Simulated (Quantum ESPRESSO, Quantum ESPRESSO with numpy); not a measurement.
## RbBr: |S| of electrons against n = N_ionised, fitted and tested on a withheld row

System: RbBr, 1 Rb and 1 Br in the cell, space group Pm-3m. Cell as run: a = 3.966, b = 3.966, c = 3.966 Å, angles 90.0, 90.0, 90.0°, 2 atoms. From the study “What limits the mobility in RbBr”.

Method: DFT LDA, scalar-relativistic, plane waves, PseudoDojo stringent norm-conserving pseudopotentials (Quantum ESPRESSO 7.5). Settings shared by all rows: cutoff 76 Ry, fixed occupations. The relaxation-time mobilities include in-scattering, computed again from the inputs after a first pass without it. The continuum model cannot tell whether a carrier traps itself on a few atoms, as holes do in many halides and oxides. Two models stand side by side: the polaron model dresses the carrier and counts polar modes alone, while the relaxation-time model keeps the bare mass and adds acoustic and impurity scattering, so their mobilities need not agree. Hellwarth's formula also reads low where kT is well under the phonon energy, by about 3kT/2ħω. These are closed-form models on parabolic, isotropic bands, good for trends.

Parabolic valleys; elastic rates added, polar scattering with in-scattering (Rode's ladder).

The table, with one value held back:

```csv
n = N_ionised (cm⁻³),|S| of electrons (μV/K)
1.000e15,942
1.000e16,744
1.000e17,?
1.000e18,358
1.000e19,174
1.000e20,51
```

Q: What |S| of electrons should the row at n = N_ionised = 1.000e17 cm⁻³ hold? Fit a suitable law to the other rows.

**Law.** For a non-degenerate semiconductor the Seebeck coefficient moves by (k/e) ln 10 = 198 μV/K for each decade of carriers, a straight line in log10 n. Only rows with |S| over 200 μV/K (a picked bound, near the onset of degeneracy) and past any maximum of |S| are used. In symbols, S = c0 + c1 log10 n, with |S| of electrons in μV/K.

**Fit.** Least squares on 3 rows: the means are 16.3333 for log10 n and 681.333 for the value; the sums about the means are Sxx = 4.66667 and Sxy = -907.333. So c1 = Sxy/Sxx = -194.43 and c0 = 681.333 − c1 × 16.3333 = 3857.

```csv
n = N_ionised (cm⁻³),log10 n,computed,fit,computed − fit
1.000e15,15,942,940.5,1.5
1.000e16,16,744,746.1,-2.1
1.000e18,18,358,357.3,0.7
```

The slope is -194 μV/K a decade, 98 % of the non-degenerate 198.

**Prediction.** At n = N_ionised = 1.000e17 cm⁻³, log10 n = 17, so the law predicts 551.7 μV/K. The computed value is 549 μV/K, 2.7 below the prediction (0.5 % of it). The row lies between fitted rows, so this is an interpolation.

Measured cost of this study's runs, whether or not they are used above (LDA, RbBr, 2 atoms, cutoff 76 Ry), on shared hosts:

| program | run | k-mesh | dense mesh | hardware | runs | wall time |
| --- | --- | --- | --- | --- | --- | --- |
| Quantum ESPRESSO's pw.x | SCF | 4×4×4 | – | 4 MPI ranks of Arm Neoverse V1 | 7 | 4.1 to 6.5 s each |
| Quantum ESPRESSO's pw.x | cell relaxation | 6×6×6 | – | 4 MPI ranks of Arm Neoverse V1 | 1 | 55 s |
| Quantum ESPRESSO's pw.x | SCF | 6×6×6 | – | 4 MPI ranks of Arm Neoverse V1 | 1 | 8 s |
| Quantum ESPRESSO's pw.x | states at fixed density | 16×16×16 | 16×16×16 | 4 MPI ranks of Arm Neoverse V1 | 1 | 38 s |
| Quantum ESPRESSO's pw.x | bands at fixed density | – | – | 4 MPI ranks of Arm Neoverse V1 | 8 | 1.5 to 44 s each |
| Quantum ESPRESSO's ph.x | phonons by linear response | 6×6×6 | – | 4 MPI ranks of Arm Neoverse V1 | 1 | 2.4 min |
| Quantum ESPRESSO's dynmat.x | zone-centre modes, IR and Raman | 6×6×6 | – | 1 thread of Arm Neoverse V1 | 2 | 0.46 s each |

Each time is that of one step. Some steps read the files of earlier runs, which need not all be listed here.

[Launcher and loader lines and one remark on files are left out of these logs.]

[Logs are printed without paths, hosts, clocks, repeated set-up lines and the standing remarks that a program may print on its own settings, such as how far it seeks lower states.]

[Hosts, paths, dates, database ids (printed as entryN), source tags and the programs' standing remarks are cut or masked in the printed files.]
